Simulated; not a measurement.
# Formation energy and levels of the substitutional impurity Ga_Li in LiF (Fm-3m)

Wanted: the transition levels of a substitutional impurity in LiF (Fm-3m), from a cell of 54 host atoms with 1 Li taken out and 1 Ga put in.

Program: an electronic-structure code. Level of theory: place-levels on PBEsol runs: charge-transition levels and formation energies with image-charge correction and potential alignment at the atomic sites; PAW set soft_1. Results are calculated unless marked as measured.

### Step 1. The structure

The cell holds 54 atoms: 26 Li, 27 F and 1 Ga. Cell: a = 8.499 Å, b = 8.499 Å, c = 8.499 Å, α = 60.0°, β = 60.0°, γ = 60.0°. It derives from LiF (space group Fm-3m). Nearest the centre at fractional (0.667, 0.667, 0.333): Ga51 at 0.00 Å, F32 at 2.00 Å, F34 at 2.00 Å, F28 at 2.00 Å, F44 at 2.00 Å, F46 at 2.00 Å, F50 at 2.00 Å, Li35 at 2.83 Å.

The host's dielectric constants go in as inputs: 2.09 for the electrons alone, 9.46 with the ions, from a response run on this crystal (DFPT, PBEsol) at that run's own cell.

The cell's shortest repeat is 8.5 Å.

### Step 2. Charge states

Levels follow from differences of total energies between charge states, each relaxed by itself.

Each atom starts 0.05 Å or so off its site in a random direction: a symmetric start keeps its symmetry, and would miss off-centre moves and Jahn–Teller distortions. Forces are taken at one point at (¼, ¼, ¼). The cell holds 1 electron more than the neutral one, with a uniform background that keeps it neutral on the whole. The electron count is odd, so at least one spin is unpaired; this run locks the moment at 1 μB.

The sampling was tested on the host first: at the k-points planned (1x1x1 shifted 0.25 0.25 0.25) its energy lies 0.006 eV an atom from the dense-mesh value, under the bound of 0.02 eV set for this test; that bounds the host's error, not the defect's.

One state's input; the others differ in charge, spin, start and seed, and in occupations where the table says so.

Contents of qm1_M1.relax/input.yaml:

```yaml
crystal:
  lattice:
    - [0.0, 6.00988155, 6.00988155]
    - [6.00988155, 0.0, 6.00988155]
    - [6.00988155, 6.00988155, 0.0]
  atoms:
    - { symbol: Li, position: [0.0, 0.0, 0.0] }
    - { symbol: F, position: [0.16666667, 0.16666667, 0.16666667] }
[... 6 atom lines left out ...]
    - { symbol: Li, position: [0.0, 0.33333333, 0.33333333] }
[... 3 atom lines left out ...]
    - { symbol: Li, position: [0.0, 0.66666667, 0.0] }
[... 1 atom line left out ...]
    - { symbol: Li, position: [0.0, 0.66666667, 0.33333333] }
[... 5 atom lines left out ...]
    - { symbol: Li, position: [0.33333333, 0.0, 0.33333333] }
[... 6 atom lines left out ...]
    - { symbol: F, position: [0.5, 0.5, 0.5] }
[... 1 atom line left out ...]
    - { symbol: F, position: [0.5, 0.5, 0.83333333] }
[... 1 atom line left out ...]
    - { symbol: F, position: [0.5, 0.83333333, 0.16666667] }
    - { symbol: Li, position: [0.33333333, 0.66666667, 0.33333333] }
    - { symbol: F, position: [0.5, 0.83333333, 0.5] }
    - { symbol: Li, position: [0.33333333, 0.66666667, 0.66666667] }
[... 1 atom line left out ...]
    - { symbol: Li, position: [0.66666667, 0.0, 0.0] }
[... 1 atom line left out ...]
    - { symbol: Li, position: [0.66666667, 0.0, 0.33333333] }
[... 4 atom lines left out ...]
    - { symbol: F, position: [0.83333333, 0.5, 0.16666667] }
    - { symbol: Li, position: [0.66666667, 0.33333333, 0.33333333] }
    - { symbol: F, position: [0.83333333, 0.5, 0.5] }
    - { symbol: Li, position: [0.66666667, 0.33333333, 0.66666667] }
[... 1 atom line left out ...]
    - { symbol: Li, position: [0.66666667, 0.66666667, 0.0] }
    - { symbol: F, position: [0.83333333, 0.83333333, 0.16666667] }
    - { symbol: Ga, position: [0.66666667, 0.66666667, 0.33333333] }
[... 1 atom line left out ...]
    - { symbol: Li, position: [0.66666667, 0.66666667, 0.66666667] }
    - { symbol: F, position: [0.83333333, 0.83333333, 0.83333333] }
  host:
    repeats: [3, 3, 3]
    atoms:
      - { symbol: Li, position: [0.0, 0.0, 0.0] }
      - { symbol: F, position: [0.5, 0.5, 0.5] }
total_charge: -1
basis:
  ecutwfc: 420
  xc_grid: 2
hamiltonian:
  xc: pbesol
  pseudopotentials: { kind: paw, paw: { folder: soft_1 }, xc_functional: pbe }
kpoints:
  mp_grid: { grid: [1, 1, 1], shift: [0.25, 0.25, 0.25] }
magnetization:
  spin_polarized: true
  initial_magnetization: 1
  spin_locking: { lock_magnetization: hard }
scf:
  occupations: { method: fixed }
  max_iter: 60
output:
  forces: true
  charged_corrections:
    epsilon: 2.09
    static_epsilon: 9.46
    defect_position: [0.666667, 0.666667, 0.333333]
relax:
  f_tol: 0.02
  max_steps: 80
  random_displacement: { amplitude: 0.05, seed: 9420 }
checkpoint:
  write: "../qm1_M1.relax.run"
  compress: false
  write_wavefunctions: true
  write_every: 100000
```

Started as:

```bash
> dft run input.yaml --threads 4 --pin off --max-ram 7536MiB --backend cpu --events-out ev --progress --plain --runs-dir out
```

The relaxed structure is kept and the sampling changed to a 2×2×2 shifted mesh.

The run of this state that the levels use, under PBEsol:

Contents of qm1_M1.point/input.yaml:

```yaml
crystal:
  checkpoint: "../qm1_M1.relax.run"
  host: checkpoint
total_charge: -1
basis:
  ecutwfc: 420
  xc_grid: 2
hamiltonian:
  xc: pbesol
  pseudopotentials: { kind: paw, paw: { folder: soft_1 }, xc_functional: pbe }
kpoints:
  mp_grid: { grid: [2, 2, 2], shift: [0.5, 0.5, 0.5] }
magnetization:
  spin_polarized: true
  initial_magnetization: 1
  spin_locking: { lock_magnetization: hard }
scf:
  occupations: { method: fermi_dirac, width: 0.01 }
  max_iter: 60
output:
  forces: true
  eigenvalues: true
  charged_corrections:
    epsilon: 2.09
    static_epsilon: 9.46
    defect_position: [0.666667, 0.666667, 0.333333]
  eigenstates: { localisation: true }
  populations: true
  efg: {}
  band_densities: [{ bands: [v1, v1] }, { bands: [c1, c1] }]
  write_density: true
  write_potential: true
  volumetric_format: npy
checkpoint:
  read: "../qm1_M1.relax.run"
  write: "../qm1_M1.point.run"
  compress: false
  write_wavefunctions: false
  write_every: 100000
```

Relaxations under PBEsol at one point at (¼, ¼, ¼); times on 4 threads of Arm Neoverse V1, shared host:

```
charge  moment (μB)  occupations    outcome  steps  largest displacement against the far atoms (Å)  time
    −1            1        fixed  converged      8                                            0.38  63 s
     0            0        fixed  converged      5                                            0.25  20 s
    +1            1        fixed  converged      5                                            0.10  35 s
    +2            0        fixed  converged      5                                            0.13  20 s
```

Single points under PBEsol at a 2×2×2 shifted mesh; times on 4 threads of Arm Neoverse V1, shared host:

```
charge  moment (μB)  occupations    outcome  time
    −1            1  fermi-dirac  converged  69 s
     0            0  fermi-dirac  converged  27 s
    +1            1  fermi-dirac  converged  59 s
    +2            0  fermi-dirac  converged  29 s
```

Distances (Å) from Ga51 to the nearest atoms after relaxation with PBEsol:

```
charge  moment (μB)      1.      2.      3.      4.      5.      6.
    −1            1  F 2.32  F 2.32  F 2.32  F 2.34  F 2.35  F 2.36
     0            0  F 2.25  F 2.25  F 2.25  F 2.25  F 2.25  F 2.25
    +1            1  F 2.08  F 2.08  F 2.08  F 2.08  F 2.08  F 2.08
    +2            0  F 1.90  F 1.90  F 1.90  F 1.90  F 1.90  F 1.90
```

### Step 3. Placing the levels, PBEsol

A charged cell interacts with its images and the background, and its potential has another zero than the host's. place-levels removes the first by a point-charge model, screened by the static dielectric constant since the ions have relaxed around the charge, and the second by comparing potentials at atoms far from the defect.

The host is a run of the defect-free crystal in the same cutoffs, grids and k-points, so that basis and sampling errors cancel in part in the differences. The host is run in a cell of 2 atoms on a matching mesh. Its band edges are searched through the zone by a band path, so the gap is smaller than, or equal to, that on the mesh. Chemical potentials are energies per atom of Li (bcc) and Ga (alpha-Ga (Cmce)), run with the same functional and cutoff.

Contents of levels.point.yaml:

```yaml
host:
  run: host.point.run
states: [qm1_M1.point.run, q0.point.run, qp1_M1.point.run, qp2.point.run]
geometry_from:
  qm1_M1.point.run: qm1_M1.relax.run
  q0.point.run: q0.relax.run
  qp1_M1.point.run: qp1_M1.relax.run
  qp2.point.run: qp2.relax.run
chemical_potentials:
  Li:
    energy: -202.997011
    dataset: <sha256 of the dataset>
  Ga:
    energy: -3743.205341
    dataset: <sha256 of the dataset>
epsilon: 2.09
static_epsilon: 9.46
vertical:
  - { from: qm1_M1.point.run, to: qm1_M1.point_neutral.run }
  - { from: qp1_M1.point.run, to: qp1_M1.point_neutral.run }
  - { from: qp2.point.run, to: qp2.point_neutral.run }
```

Started as:

```bash
> dft place-levels levels.point.yaml -- --threads 4 --pin off --max-ram 7536MiB
```

Numbers of over 12 decimals in the logs are rounded to 6 here.

The log of the run:

```text
[... repeated set-up lines and file paths are left out, and long positions are rounded to six places ...]
(+2/+1) 5.000 eV above the valence edge, 4.057 eV under the conduction edge; not on the lower envelope
(+1/0) 4.390 eV above the valence edge, 4.668 eV under the conduction edge; not on the lower envelope
(0/-1) 8.486 eV above the valence edge, 0.572 eV under the conduction edge
(+2/0) 4.695 eV above the valence edge, 4.362 eV under the conduction edge: charges between them are lowest nowhere
formation energy of charge +2: -4.115 eV with the Fermi level at the valence edge
formation energy of charge +1: +0.886 eV with the Fermi level at the valence edge
formation energy of charge 0: +5.275 eV with the Fermi level at the valence edge
formation energy of charge -1: +13.761 eV with the Fermi level at the valence edge
vertical -1 to 0: no energy, since no alignment is typed
  the change from vertical[0].from (qm1_M1.point.run) to vertical[0].to (qm1_M1.point_neutral.run): by its potential at epsilon 2.09 it stands at 0.664 0.663 0.330, with an rms radius of about 1.6 Å (0.9 0.9 0.9 Å across the planes of the cell's vectors); [...]
vertical +1 to 0: no energy, since no alignment is typed
  the change from vertical[1].from (qp1_M1.point.run) to vertical[1].to (qp1_M1.point_neutral.run): by its potential at epsilon 2.09 it stands at 0.667 0.666 0.334, with an rms radius of about 1.9 Å (1.1 1.1 1.1 Å across the planes of the cell's vectors); [...]
vertical +2 to 0: no energy, since no alignment is typed
  the change from vertical[2].from (qp2.point.run) to vertical[2].to (qp2.point_neutral.run): by its potential at epsilon 2.09 it stands at 0.667 0.667 0.332, with an rms radius of about 2.4 Å (1.4 1.4 1.4 Å across the planes of the cell's vectors); [...]
  edges by pbesol, gap 9.057 eV; the host is sampled to repeats of 17.00 Å
  the defect's cells are sampled to repeats of 17.00 Å, like sampling
  charge +2: -30723.4705 eV with its correction of +1.967 eV, at epsilon 9.46, aligned at sites: +0.4027 eV, mean over 21 atomic sites at or beyond 4.25 Å from the defect at [0.6667, 0.6667, 0.3333], with +0.000000 for the charge's moments and without [...]
  charge +1: -30717.4735 eV with its correction of +0.688 eV, at epsilon 9.46, aligned at sites: +0.3974 eV, mean over 21 atomic sites at or beyond 4.25 Å from the defect at [0.6667, 0.6667, 0.3333], with +0.000000 for the charge's moments and without [...]
  charge 0: +0.000 eV for its dipole among its images, +0.000 omitted
  charge -1: -30702.6046 eV with its correction of -0.081 eV, at epsilon 9.46, aligned at sites: +0.3717 eV, mean over 21 atomic sites at or beyond 4.25 Å from the defect at [0.6667, 0.6667, 0.3333], with +0.000000 for the charge's moments and without [...]
  of states[3] (qp2.point.run): it parts from the run at its places by a charge that spreads by about 1.4 Å along one vector (1.2 Å or more is wide), by its potential at epsilon 2.09, taken for that of held ions (one typed too small widens it), where the cell [...]
  of states[2] (qp1_M1.point.run): its alignment with the host at atomic sites is doubtful: the cell is too small to show whether the defect's potential has decayed: take a larger one
  of states[1] (q0.point.run): its alignment with the host at atomic sites is doubtful: the cell is too small to show whether the defect's potential has decayed: take a larger one
  of states[0] (qm1_M1.point.run): its alignment with the host at atomic sites is doubtful: the cell is too small to show whether the defect's potential has decayed: take a larger one
  of vertical[2].from (qp2.point.run): it parts from the run at its places by a charge that spreads by about 1.4 Å along one vector (1.2 Å or more is wide), by its potential at epsilon 2.09, taken for that of held ions (one typed too small widens it), where [...]
```

It took 0.45 s on 4 threads of Arm Neoverse V1, shared host.

Levels between the charges placed, in eV above the valence top:

```
        gap (eV)  (+2/+1)  (+1/0)  (0/−1)
PBEsol      9.06     5.00    4.39    8.49
```

Corrections by state:

```
charge  moment (μB)  image terms and alignment (eV)  band filling (eV)  ε used  over the lowest of its charge, as the program ranks them, band filling apart (eV)
    +2          0.0                           1.967                  -    9.46                                                                              0.000
    +1          1.0                           0.688                  -    9.46                                                                              0.000
     0          0.0                           0.000                  -       -                                                                              0.000
    −1          1.0                          -0.081                  -    9.46                                                                              0.000
```

The charged structures listed were also run neutral, and place-levels reads from each pair, by the potential or the spins, how wide the charge is by which they differ; that can be the carrier of either run.

```
charge  rms radius (Å)  spread where it is widest against the cell (Å)  wide from (Å)  reading
    +2             2.4                                            1.40           1.20     wide
    +1             1.9                                            1.11           1.20   narrow
    −1             1.6                                            0.93           1.20   narrow
```

The neutral runs of these pairs need not share the spin of the lowest neutral state, and very wide values only mean spread over the cell.

From the program's caveats on the states, each cut to its opening words:

- charge +2: it parts from the run at its places by a charge that spreads by about 1.4 Å along one vector (1.2 Å or more is wide), by its potential at epsilon 2.09, taken [...]
- charge +2, +1 (1 μB), 0, −1 (1 μB): its alignment with the host at atomic sites is doubtful: the cell is too small to show whether the defect's potential has decayed: take a larger one

Chemical potentials of the elements' reference phases, run alike. Formation energies (elemental references), with the Fermi level at the valence top and at the conduction bottom (gap 9.06 eV):

```
charge  at valence top (eV)  at conduction bottom (eV)  correction included (eV)
    +2                -4.11                      14.00                      1.97
    +1                 0.89                       9.94                      0.69
     0                 5.28                       5.28                      0.00
    −1                13.76                       4.70                     -0.08
```

```json
{"Fermi level (eV)": "0.00", "lowest formation energy (eV)": "-4.11"}
{"Fermi level (eV)": "0.82", "lowest formation energy (eV)": "-2.47"}
{"Fermi level (eV)": "1.65", "lowest formation energy (eV)": "-0.82"}
{"Fermi level (eV)": "2.47", "lowest formation energy (eV)": "0.82"}
{"Fermi level (eV)": "3.29", "lowest formation energy (eV)": "2.47"}
{"Fermi level (eV)": "4.11", "lowest formation energy (eV)": "4.11"}
{"Fermi level (eV)": "4.94", "lowest formation energy (eV)": "5.28"}
{"Fermi level (eV)": "5.77", "lowest formation energy (eV)": "5.28"}
{"Fermi level (eV)": "6.59", "lowest formation energy (eV)": "5.28"}
{"Fermi level (eV)": "7.41", "lowest formation energy (eV)": "5.28"}
{"Fermi level (eV)": "8.23", "lowest formation energy (eV)": "5.28"}
{"Fermi level (eV)": "9.06", "lowest formation energy (eV)": "4.70"}
```

### Step 4. The same at the relaxations' own k-points

The relaxations' own energies give the levels at their sampling, for comparison.

Contents of levels.relax_mesh.yaml:

```yaml
host:
  run: host.relax.run
states: [qm1_M1.relax.run, q0.relax.run, qp1_M1.relax.run, qp2.relax.run]
chemical_potentials:
  Li:
    energy: -202.997011
    dataset: <sha256 of the dataset>
  Ga:
    energy: -3743.205341
    dataset: <sha256 of the dataset>
```

Started as:

```bash
> dft place-levels levels.relax_mesh.yaml -- --threads 4 --pin off --max-ram 7536MiB
```

The log of the run:

```text
[...]
(0/-1) 8.386 eV above the valence edge, 0.663 eV under the conduction edge
[...]
formation energy of charge +2: -4.076 eV with the Fermi level at the valence edge
formation energy of charge +1: +0.887 eV with the Fermi level at the valence edge
formation energy of charge 0: +5.230 eV with the Fermi level at the valence edge
formation energy of charge -1: +13.616 eV with the Fermi level at the valence edge
  edges by pbesol, gap 9.049 eV; the host is sampled to repeats of 8.50 Å
[... the lines on each state left out ...]
```

Elapsed: 0.14 s, on 4 threads.

Levels between neighbouring charges, in eV above the valence top:

```
                        gap (eV)  (+2/+1)  (+1/0)  (0/−1)
one point at (¼, ¼, ¼)      9.05     4.96    4.34    8.39
  a 2×2×2 shifted mesh      9.06     5.00    4.39    8.49
```

Going from one point at (¼, ¼, ¼) to a 2×2×2 shifted mesh moves the levels that carry no band-filling term by up to 0.10 eV and formation energies against the elements by up to 0.15 eV.

### Step 5. Summary of results

```
gap of the host                                                             : 9.06 eV (PBEsol)
level (plus 2/plus 1)                                                       : 5.00 eV above the valence top, not a change between lowest states
level (plus 1/0)                                                            : 4.39 eV above the valence top, not a change between lowest states
level (0/minus 1)                                                           : 8.49 eV above the valence top
level (plus 2/0)                                                            : 4.70 eV above the valence top
lowest of the charges placed, just above the valence top (0.02 eV)          : +2
lowest of the charges placed, just below the conduction bottom (0.02 eV)    : −1
lowest formation energy at mid-gap of the charges run, elemental references : 4.94 eV
```

**Reading.** Of the charges placed (−1, 0, +1 and +2), the lowest changes at 4.70 eV (+2/0) and 8.49 eV (0/−1) above the valence top, in a gap of 9.06 eV. (+2/0) passes over charge +1, which lies 0.31 eV above the two there; a lower structure or spin state of it, if missed, would change that. Charges above +2 and below −1 were not placed, so these runs say nothing of levels that involve them. States placed: +2 at 0 μB; +1 at 1 μB; 0 at 0 μB; −1 at 1 μB. Other spin states or structures, where not listed, weren't placed. Corrections reach 2.0 eV, so the cell is small for these charges and their levels are rough. Ga is taken at its element; compounds, which aren't counted here, bound the chemical potentials and would shift these formation energies. Going from one point at (¼, ¼, ¼) to a 2×2×2 shifted mesh moves the levels that carry no band-filling term by up to 0.10 eV and formation energies against the elements by up to 0.15 eV. The program doubts the alignment of potentials for at least one state, a sign that the cell is small. Limits: the images are only 8.5 Å apart; PBEsol makes the gap too small and tends to spread out bound carriers; where a gas molecule sets a chemical potential or the host's formation energy, its binding is uncorrected.

[Logs are printed without paths, hosts, clocks, repeated set-up lines and the standing remarks that a program may print on its own settings, such as how far it seeks lower states.]

[Hosts, paths, dates, database ids (printed as entryN), source tags and the programs' standing remarks are cut or masked in the printed files.]

[Where a table of states has a column of steps, it counts the stored structures, which are thinned; the runs took as many ionic steps or more.]

[A defect's name tells the site on which it was built; relaxed atoms can leave that site.]

[For some hosts the program warned that the k-mesh of the response run may be too coarse for force constants and the static dielectric constant; such warnings are not shown here.]
